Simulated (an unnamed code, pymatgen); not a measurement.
# BiTe (Tsumoite): PBE with and without corrections, against experiment

A determination of BiTe (Tsumoite) (doi:10.1107/S0567740879002788, 1979; from the Crystallography Open Database) has the symmetry P-3m1 by its coordinates and, in the standard setting, a = 4.4230 Å, c = 24.0020 Å; the temperature isn't stated. Of 1 other database entry left by a screen for date, conditions and known doubts (one for each paper, copies merged, outliers from papers on other subjects dropped), 1 agrees within 0.3 % on the edges; its volume differs by +0.1 %. The database also has entries of this formula in Fm-3m, which weren't examined. The calculations give a static lattice, without the thermal and zero-point expansion that the measured cell holds, so a cell somewhat smaller than measured can be the better one. How near does each level of theory come, and at what cost?

Method: plane-wave DFT, scalar-relativistic, without spin-orbit coupling; levels PBE, PBE-D3(BJ) and PBE-D4, program as each step says, in the unnamed code.

### Step 1. Starting point

Symmetry: P-3m1, No. 164, trigonal system. The conventional cell has a = 4.423 Å, b = 4.423 Å, c = 24.002 Å, α = 90.00°, β = 90.00°, γ = 120.00°. Nearest to Bi lie 6 Te at 3.04 to 3.36 Å. Nearest to Bi lie 6 Te at 3.14 to 3.16 Å. Nearest to Bi lie 3 Bi at 3.27 Å and 3 Te at 3.33 Å. Nearest to Te lie 3 Bi at 3.04 Å. Te has 6 Bi at 3.14 to 3.36 Å nearest. Te has 6 Bi at 3.16 to 3.33 Å nearest. Farther neighbours and most contacts between anions are not listed.

### Step 2. PBE, the base run

The work starts with PBE at the base settings of this series. The cutoff is 420 eV.

Input file input.yaml:

```yaml
crystal:
  lattice:
    - [4.423, 0.0, 0.0]
    - [-2.2115, 3.8304303609, 0.0]
    - [0.0, 0.0, 24.002]
  atoms:
    - { symbol: Bi, position: [0.0, 0.0, 0.1242] }
    - { symbol: Bi, position: [0.0, 0.0, 0.8758] }
    - { symbol: Bi, position: [0.3333333333, 0.6666666667, 0.2908] }
    - { symbol: Bi, position: [0.6666666667, 0.3333333333, 0.7092] }
    - { symbol: Bi, position: [0.6666666667, 0.3333333333, 0.4575] }
    - { symbol: Bi, position: [0.3333333333, 0.6666666667, 0.5425] }
    - { symbol: Te, position: [0.3333333333, 0.6666666667, 0.0552] }
    - { symbol: Te, position: [0.6666666667, 0.3333333333, 0.9448] }
    - { symbol: Te, position: [0.6666666667, 0.3333333333, 0.2149] }
    - { symbol: Te, position: [0.3333333333, 0.6666666667, 0.7851] }
    - { symbol: Te, position: [0.0, 0.0, 0.3687] }
    - { symbol: Te, position: [0.0, 0.0, 0.6313] }
kpoints:
  mp_grid: { grid: [9, 9, 2] }
scf:
  occupations: { method: fermi_dirac, width: 0.05 }
hamiltonian:
  xc: pbe
  pseudopotentials: { kind: paw, paw: { folder: soft_1 } }
relax:
  f_tol: 0.01
  max_steps: 60
  cell: { stress_tol: 0.02 }
output:
  forces: true
  stress: true
```

Started as:

```
$ dft run input.yaml --threads 4 --pin off --max-ram 8192MiB --backend cpu --events-out ev --progress --plain --runs-dir out
```

Numbers of over 12 decimals in the logs are rounded to 6 here.

Output:

```text
Engine: dft, x86_64-unknown-linux-gnu
Pseudopotentials: kind: paw
Pseudopotential: Bi, paw, valence charge 15, recommended cutoff 420 eV (normal), soft_1/Bi.paw
Pseudopotential: Te, paw, valence charge 16, recommended cutoff 420 eV (normal), soft_1/Te.paw
Functional definition: PBE
  parameter kappa = 0.804
  parameter beta = 0.066725
  exchange = pbe_x(kappa = kappa, mu = beta*pi^2/3)
  correlation = pbe_c(beta = beta)
Crystal: 12 atoms, lattice volume = 406.642 Å³
Basis set: ecut = 420 eV, 8019 PW (Γ), exchange–correlation on 60×60×324 points (8 copies of the dense FFT grid, shifted against one another)
Bands: 112, of which v1, the nominal top of the filled ones, is band 93 counted from 1 (92 counted from 0)
Symmetry: 12 space group operations
Space group: P-3m1 (ITA 164), of the structure as read, at distance tolerance 7.4e-5 Å
k-points: 24 of 162
Non-local potential: Bi, projectors of the file, l = 0: 2, l = 1: 2, l = 2: 2, l = 3: 1
Non-local potential: Te, projectors of the file, l = 0: 2, l = 1: 2, l = 2: 2, l = 3: 1
PAW form: soft (Blöchl's): semilocal exchange-correlation on the pseudo side does not see the compensation charge
PAW one-centre angular grid: Bi, 590 points (default); XC on 64 Gauss nodes
PAW one-centre angular grid: Te, 590 points (default); XC on 64 Gauss nodes
Initial density: superposition of atomic densities (chi_scale 0.1, normalization cell, long waves kept (reshape's long-wave potential 0.53 eV rms))
Initial wavefunctions: pseudopotential atomic-orbital guess
Functional: x = pbe(κ = 0.804, μ = 0.219515), c = pbe(β = 0.066725)
SCF iter   1: F=—  HF=-116279.104140 eV  |F-HF|=—  |Δ(HF+E_count)|=         —  Δρ=1.67e-2  dr2=3.53e1  ethr=3.10e-3  ⟨swp⟩=7.3  Hψ=10935  notcnv=0  defer=59
preconditioner: auto → Resta (q_TF=auto, 2.395 Å⁻¹)  ε∞=4.2  [insulator: Δε(μ)=0.224 eV  Ē_g=8.388 eV  σ=0.050 eV  W_gap=0.80  n_scr=96 (ndim 8)  ℏωp=15.0 eV  f_vac=0.003  D(μ)=0.11/eV (n_scr^D=0)  ε∞_Penn≈4.2]
SCF iter   2: F=—  HF=-116277.749926 eV  |F-HF|=—  |Δ(HF+E_count)|=    1.35e0  Δρ=8.96e-3  dr2=1.21e1  ethr=3.10e-3  ⟨swp⟩=3.0  Hψ=3565  notcnv=0  defer=173
preconditioner: auto → Kerker (q_TF=auto, 2.395 Å⁻¹)  [metal: Δε(μ)=0.029 eV  Ē_g=8.379 eV  σ=0.050 eV  W_gap=0.14  n_scr=96 (ndim 8)  ℏωp=15.0 eV  f_vac=0.004  D(μ)=3.86/eV (n_scr^D=10)]
SCF iter   3: F=—  HF=-116277.548706 eV  |F-HF|=—  |Δ(HF+E_count)|=   2.01e-1  Δρ=7.63e-3  dr2=1.23e0  ethr=3.10e-3  ⟨swp⟩=2.5  Hψ=3166  notcnv=0  defer=151
SCF iter   4: F=—  HF=-116277.584790 eV  |F-HF|=—  |Δ(HF+E_count)|=   3.61e-2  Δρ=4.24e-3  dr2=4.37e0  ethr=6.60e-4  ⟨swp⟩=3.2  Hψ=3164  notcnv=0  defer=169  recentre
SCF iter   5: F=—  HF=-116277.499810 eV  |F-HF|=—  |Δ(HF+E_count)|=   8.50e-2  Δρ=3.70e-3  dr2=3.54e-1  ethr=6.60e-4  ⟨swp⟩=2.5  Hψ=3186  notcnv=0  defer=167
SCF iter   6: F=—  HF=-116277.530624 eV  |F-HF|=—  |Δ(HF+E_count)|=   3.08e-2  Δρ=2.72e-3  dr2=1.73e0  ethr=1.90e-4  ⟨swp⟩=3.4  Hψ=3304  notcnv=0  defer=165  recentre
SCF iter   7: F=—  HF=-116277.492249 eV  |F-HF|=—  |Δ(HF+E_count)|=   3.84e-2  Δρ=9.71e-4  dr2=1.84e-1  ethr=1.90e-4  ⟨swp⟩=1.3  Hψ=2942  notcnv=0  defer=166
SCF iter   8: F=—  HF=-116277.488675 eV  |F-HF|=—  |Δ(HF+E_count)|=   3.57e-3  Δρ=5.43e-4  dr2=5.82e-2  ethr=9.91e-5  ⟨swp⟩=1.0  Hψ=2618  notcnv=0  defer=166
SCF iter   9: F=—  HF=-116277.487117 eV  |F-HF|=—  |Δ(HF+E_count)|=   1.56e-3  Δρ=1.45e-4  dr2=4.19e-3  ethr=3.13e-5  ⟨swp⟩=1.0  Hψ=2522  notcnv=0  defer=166
SCF iter  10: F=—  HF=-116277.487001 eV  |F-HF|=—  |Δ(HF+E_count)|=   1.16e-4  Δρ=2.02e-5  dr2=2.85e-5  ethr=2.25e-6  ⟨swp⟩=1.0  Hψ=2522  notcnv=0  defer=166
SCF iter  11: F=—  HF=-116277.487355 eV  |F-HF|=—  |Δ(HF+E_count)|=   3.55e-4  Δρ=7.67e-6  dr2=4.82e-6  ethr=1.53e-8  ⟨swp⟩=2.0  Hψ=4069  notcnv=0  defer=166
SCF iter  12: F=—  HF=-116277.487355 eV  |F-HF|=—  |Δ(HF+E_count)|=   4.14e-8  Δρ=2.69e-6  dr2=1.28e-6  ethr=2.59e-9  ⟨swp⟩=1.0  Hψ=2522  notcnv=0  defer=166
SCF iter  13: F=—  HF=-116277.487355 eV  |F-HF|=—  |Δ(HF+E_count)|=   3.32e-9  Δρ=1.20e-6  dr2=1.72e-7  ethr=6.91e-10  ⟨swp⟩=1.0  Hψ=2522  notcnv=0  defer=166
SCF iter  14: F=-116277.487355 eV  HF=-116277.487355 eV  |F-HF|=6.07e-9  |Δ(HF+E_count)|=  9.90e-10  Δρ=5.43e-7  dr2=7.81e-9  ethr=5.38e-11  ⟨swp⟩=4.0  Hψ=7922  notcnv=0
SCF 1 converged in 14 iterations: F = -116277.487355 eV  dr2 = 7.81e-9
  greatest PAW one-centre occupation: 0.998 electrons in one spin orbital (limit 2), on the Te atom at site 11 (counted from 0), in its partial waves of l = 2
relax step   1: F+E_penalty+E_count = -116277.48735539 eV  Δ(F+E_penalty+E_count) = +0.000e0 eV  max|allowed force component| = 1.368e0 eV/Å  Δτ_max = 0.0000 Å  P = +1.738 GPa  Ω = 406.642 Å³  (14 SCF iters, dr2 threshold 1.00e-7 eV, accepted)
[... from here on, the SCF cycles and remarks between the steps are left out ...]
relax step   2: F+E_penalty+E_count = -116278.04805632 eV  Δ(F+E_penalty+E_count) = -5.607e-1 eV  max|allowed force component| = 3.943e-1 eV/Å  Δτ_max = 0.1948 Å  P = -0.055 GPa  Ω = 423.392 Å³  energy of the carried Pulay correction = -1.829e-3 eV  (10 SCF iters, dr2 threshold 1.20e-6 eV, accepted)
relax step   3: F+E_penalty+E_count = -116278.10573798 eV  Δ(F+E_penalty+E_count) = -5.768e-2 eV  max|allowed force component| = 1.294e-1 eV/Å  Δτ_max = 0.1142 Å  P = +0.158 GPa  Ω = 425.753 Å³  energy of the carried Pulay correction = -2.079e-3 eV  (8 SCF iters, dr2 threshold 1.20e-6 eV, accepted)
relax step   4: F+E_penalty+E_count = -116278.13072010 eV  Δ(F+E_penalty+E_count) = -2.498e-2 eV  max|allowed force component| = 4.075e-2 eV/Å  Δτ_max = 0.0629 Å  P = +0.086 GPa  Ω = 429.666 Å³  energy of the carried Pulay correction = -2.488e-3 eV  (8 SCF iters, dr2 threshold 1.05e-6 eV, accepted)
relax step   5: F+E_penalty+E_count = -116278.14084139 eV  Δ(F+E_penalty+E_count) = -1.012e-2 eV  max|allowed force component| = 2.825e-2 eV/Å  Δτ_max = 0.0391 Å  P = +0.024 GPa  Ω = 433.367 Å³  energy of the carried Pulay correction = -2.869e-3 eV  (8 SCF iters, dr2 threshold 2.64e-7 eV, accepted)
relax step   6: F+E_penalty+E_count = -116278.14211048 eV  Δ(F+E_penalty+E_count) = -1.269e-3 eV  max|allowed force component| = 2.264e-2 eV/Å  Δτ_max = 0.0234 Å  P = -0.000 GPa  Ω = 434.408 Å³  energy of the carried Pulay correction = -2.976e-3 eV  (9 SCF iters, dr2 threshold 4.99e-8 eV, accepted)
relax step   7: F+E_penalty+E_count = -116278.14272212 eV  Δ(F+E_penalty+E_count) = -6.116e-4 eV  max|allowed force component| = 3.919e-3 eV/Å  Δτ_max = 0.0232 Å  P = +0.009 GPa  Ω = 435.190 Å³  energy of the carried Pulay correction = -3.056e-3 eV  (8 SCF iters, dr2 threshold 3.20e-8 eV, accepted)
relax step   8: F+E_penalty+E_count = -116278.14281128 eV  Δ(F+E_penalty+E_count) = -8.917e-5 eV  max|allowed force component| = 4.382e-3 eV/Å  Δτ_max = 0.0214 Å  P = -0.002 GPa  Ω = 436.033 Å³  energy of the carried Pulay correction = -3.141e-3 eV  (12 SCF iters, accepted)
relax step   9: F+E_penalty+E_count = -116278.14579180 eV  Δ(F+E_penalty+E_count) = -2.981e-3 eV  max|allowed force component| = 4.480e-3 eV/Å  Δτ_max = 0.0000 Å  P = -0.005 GPa  Ω = 436.033 Å³  stress off target by 5.73e-3 GPa  SCF on the basis re-selected at this cell (its energy is not comparable with the rows above)  (10 SCF iters)
basis re-selected at this cell: Δ(F+E_penalty+E_count) = -2.981e-3 eV, ΔP = -0.003 GPa vs the last step (what re-selecting the basis moved, of the pressure what is left beyond the Pulay correction that the steps carried, after the strain that the cell walked since its last selection, with what the two solves' SCF thresholds leave and, on support functions, any second-order correction that the steps lacked; it is no measure of the basis error at this ecutwfc). The dense FFT grid was sized anew with the basis: this SCF ran on 30×30×180 points, the steps before it on 30×30×162, so part of this shift can come from that change (see relax.cell in the input reference). [rest of the remark cut]
SCF converged after 10 iterations
Free energy (F): -116278.145792 eV
Harris-Foulkes:  -116278.145792 eV  (|F-HF|=2.18e-10)
Internal energy: -116278.141366 eV  (E = F + TS)
E sigma→0 (E₀):  -116278.143579 eV
Entropy (-TS):   -0.004425 eV (-0.369 meV/atom)
Fermi energy:    8.669304 eV
--- Per-component energies (eV) ---
  E_band       = -2353.249143
  E_kinetic    = 2542.680865
  E_local      = -18903.735846  (includes V_loc(G=0)·N_el)
  E_nonlocal   = 2843.789267
  E_hartree    = 8344.565585
  E_xc         = -1642.453991
  E_vxc        = -1394.362111  (∫ρ·V_xc dr)
  E_paw        = -91998.803060  (= ΣΔE_a)
  E_vpaw       = -4130.754243  (= ΣTr[D̂ρ^β])
  E_aug_tail   = 0.001800  (compensation charges beyond the density's cutoff)
  E_ewald      = -17464.185986
  E_smearing   = -0.004425  (= −TS)
  E_closure    = -0.000000  (closes the sum)
  Σ components = -116278.145792   (vs F -116278.145792, Δ=0.00e0)
--- Forces (eV/Å), atoms counted from 1 ---
  atom   1  Bi    -0.00000000    -0.00000000    -0.00423376
  atom   2  Bi     0.00000000     0.00000000     0.00423376
  atom   3  Bi     0.00000000     0.00000000    -0.00005145
  atom   4  Bi    -0.00000000    -0.00000000     0.00005145
  atom   5  Bi     0.00000000     0.00000000    -0.00391050
  atom   6  Bi     0.00000000    -0.00000000     0.00391050
  atom   7  Te     0.00000000     0.00000000     0.00448033
  atom   8  Te     0.00000000    -0.00000000    -0.00448033
  atom   9  Te    -0.00000000     0.00000000    -0.00140398
  atom  10  Te     0.00000000    -0.00000000     0.00140398
  atom  11  Te     0.00000000    -0.00000000     0.00139867
  atom  12  Te     0.00000000     0.00000000    -0.00139867
  max |Σ_I F_I| component: 6.94e-18 eV/Å
--- Stress (GPa, compression-positive) ---
       -0.005729       0.000000      -0.000000
        0.000000      -0.005729      -0.000000
       -0.000000      -0.000000      -0.002332
  P = ⅓ Tr σ = -0.0046 GPa (-0.046 kbar)
--- Relaxed structure (8 steps of the walk, 8 accepted, 1 SCFs on fresh bases) ---
  F+E_penalty+E_count = -116278.14579180 eV   max|allowed force component| = 4.480e-3 eV/Å   (the final SCF, on the basis selected at the relaxed cell)
  cell:  # Å, volume = 436.0329 Å³
    - [4.483229, 0, 1.875093888847861e-17]
    - [-2.241615, 3.882590, -9.37546944423931e-18]
    - [1.0175447325424598e-16, 0, 25.049942]
  atoms:
    - { symbol: Bi, position: [2.2356404486752444e-18, 0, 0.129766] }
    - { symbol: Bi, position: [-2.235640448675246e-18, 0, 0.870234] }
    - { symbol: Bi, position: [0.333333, 0.666667, 0.291934] }
    - { symbol: Bi, position: [0.666667, 0.333333, 0.708066] }
    - { symbol: Bi, position: [0.666667, 0.333333, 0.466690] }
    - { symbol: Bi, position: [0.333333, 0.666667, 0.533310] }
    - { symbol: Te, position: [0.333333, 0.666667, 0.062147] }
    - { symbol: Te, position: [0.666667, 0.333333, 0.937853] }
    - { symbol: Te, position: [0.666667, 0.333333, 0.211478] }
    - { symbol: Te, position: [0.333333, 0.666667, 0.788522] }
    - { symbol: Te, position: [-3.2229772277941722e-18, 0, 0.360676] }
    - { symbol: Te, position: [3.2229772277941707e-18, 0, 0.639324] }
```

Wall time 96 s (4 threads of Intel Xeon Platinum 8375C at 2.90GHz (Ice Lake), shared host); peak memory 1.7 GiB.

Step by step:

```
step  energy less that of the first step (eV)  largest force component (eV/Å)  pressure (GPa)  volume (Å³)
   1                                   0.0000                          1.3676            1.74       406.64
   2                                  -0.5607                          0.3943           -0.06       423.39
   3                                  -0.6184                          0.1294            0.16       425.75
   4                                  -0.6434                          0.0408            0.09       429.67
   5                                  -0.6535                          0.0282            0.02       433.37
   6                                  -0.6548                          0.0226            0.00       434.41
   7                                  -0.6554                          0.0039            0.01       435.19
   8                                  -0.6555                          0.0044            0.00       436.03
  9*                                  -0.6584                          0.0045            0.00       436.03
```

Relaxation steps marked * repeat the geometry before them on a plane-wave basis chosen anew for their cell, so energy and pressure can jump there.

Forces are held to the 12 operations that the run works with; a distortion that breaks them can't arise in this run.

```
conventional cell, symmetrised  before   after  change
                         a (Å)   4.423   4.483  +1.4 %
                         b (Å)   4.423   4.483  +1.4 %
                         c (Å)  24.002  25.050  +4.4 %
              volume (Å³/atom)   33.89   36.34  +7.2 %
```

The atoms that moved most (Å, as changes of fractional coordinates times the final cell):

```
atom     dx     dy      dz  length
 Bi5  0.000  0.000   0.230   0.230
 Bi6  0.000  0.000  -0.230   0.230
Te12  0.000  0.000   0.201   0.201
Te11  0.000  0.000  -0.201   0.201
 Te8  0.000  0.000  -0.174   0.174
 Te7  0.000  0.000   0.174   0.174
 Bi2  0.000  0.000  -0.139   0.139
 Bi1  0.000  0.000   0.139   0.139
```

Final coordinates:

```xyz
12
Lattice="4.4832 0.0000 0.0000 -2.2416 3.8826 0.0000 0.0000 0.0000 25.0499" Properties=species:S:1:pos:R:3 pbc="T T T"
Bi    0.0000    0.0000    3.2506
Bi    0.0000    0.0000   21.7993
Bi    0.0000    2.5884    7.3129
Bi    2.2416    1.2942   17.7370
Bi    2.2416    1.2942   11.6905
Bi    0.0000    2.5884   13.3594
Te    0.0000    2.5884    1.5568
Te    2.2416    1.2942   23.4932
Te    2.2416    1.2942    5.2975
Te    0.0000    2.5884   19.7524
Te    0.0000    0.0000    9.0349
Te    0.0000    0.0000   16.0150
```

Conventional cell: a = 4.4832 Å (+1.36 %), c = 25.0499 Å (+4.37 %); volume 36.336 Å³ an atom.

PBE: volume error +7.2 %.

### Step 3. PBE-D3(BJ)

Semilocal functionals miss long-range dispersion, so an attractive term is added, which should shrink the cell.

input.yaml, as its differences from that of step 2:

```diff
@@ -25,2 +25,3 @@
   pseudopotentials: { kind: paw, paw: { folder: soft_1 } }
+  dispersion: d3bj
 relax:
```

Output:

```text
[...]
Crystal: 12 atoms, lattice volume = 406.642 Å³
Basis set: ecut = 420 eV, 8019 PW (Γ), exchange–correlation on 60×60×324 points (8 copies of the dense FFT grid, shifted against one another)
Bands: 112, of which v1, the nominal top of the filled ones, is band 93 counted from 1 (92 counted from 0)
Symmetry: 12 space group operations
[...]
k-points: 24 of 162
[...]
- { symbol: Bi, position: [0.333333, 0.666667, 0.535164] }
    - { symbol: Te, position: [0.333333, 0.666667, 0.053282] }
    - { symbol: Te, position: [0.666667, 0.333333, 0.946718] }
    - { symbol: Te, position: [0.666667, 0.333333, 0.208652] }
    - { symbol: Te, position: [0.333333, 0.666667, 0.791348] }
    - { symbol: Te, position: [-1.9740000722818676e-18, 0, 0.363785] }
    - { symbol: Te, position: [1.974000072281868e-18, 0, 0.636215] }
[key lines of the parts left out:]
SCF converged after 8 iterations
Free energy (F): -116283.401821 eV
Fermi energy:    9.768854 eV
P = ⅓ Tr σ = 0.0017 GPa (0.017 kbar)
```

Run time: 71 s. Hardware: 4 threads; peak memory 1.7 GiB.

Conventional cell: a = 4.4214 Å (-0.04 %), c = 23.9524 Å (-0.21 %); volume 33.792 Å³ an atom.

PBE-D3(BJ): volume error -0.3 %, against +7.2 % for PBE; the edges move by 4.38 % at most.

### Step 4. PBE-D4

Semilocal functionals miss long-range dispersion, so an attractive term is added, which should shrink the cell. D4 scales its coefficients with the atomic charges, which D3 doesn't.

input.yaml, as its differences from that of step 3:

```diff
@@ -25,3 +25,3 @@
   pseudopotentials: { kind: paw, paw: { folder: soft_1 } }
-  dispersion: d3bj
+  dispersion: d4
 relax:
```

Output:

```text
[...]
Crystal: 12 atoms, lattice volume = 406.642 Å³
Basis set: ecut = 420 eV, 8019 PW (Γ), exchange–correlation on 60×60×324 points (8 copies of the dense FFT grid, shifted against one another)
Bands: 112, of which v1, the nominal top of the filled ones, is band 93 counted from 1 (92 counted from 0)
Symmetry: 12 space group operations
[...]
k-points: 24 of 162
[...]
- { symbol: Bi, position: [0.666667, 0.333333, 0.464857] }
    - { symbol: Bi, position: [0.333333, 0.666667, 0.535143] }
    - { symbol: Te, position: [0.333333, 0.666667, 0.053297] }
    - { symbol: Te, position: [0.666667, 0.333333, 0.946703] }
    - { symbol: Te, position: [0.666667, 0.333333, 0.208634] }
    - { symbol: Te, position: [0.333333, 0.666667, 0.791366] }
    - { symbol: Te, position: [-1.995217909428096e-18, 0, 0.363732] }
    - { symbol: Te, position: [1.995217909428096e-18, 0, 0.636268] }
[key lines of the parts left out:]
SCF converged after 8 iterations
Free energy (F): -116283.918332 eV
Fermi energy:    9.776934 eV
P = ⅓ Tr σ = 0.0019 GPa (0.019 kbar)
```

Wall time 71 s (4 threads); peak memory 1.6 GiB; 4.6 min of CPU time.

Conventional cell: a = 4.4202 Å (-0.06 %), c = 23.9552 Å (-0.19 %); volume 33.777 Å³ an atom.

PBE-D4: volume error -0.3 %, against +7.2 % for PBE; the edges move by 4.37 % at most.

(Part 1 of 2 ends here.)

[Logs are printed without paths, hosts, clocks, repeated set-up lines and the standing remarks that a program may print on its own settings, such as how far it seeks lower states.]

[Hosts, paths, dates, database ids (printed as entryN), source tags and the programs' standing remarks are cut or masked in the printed files.]

[Quantum ESPRESSO's closing line is left out.]
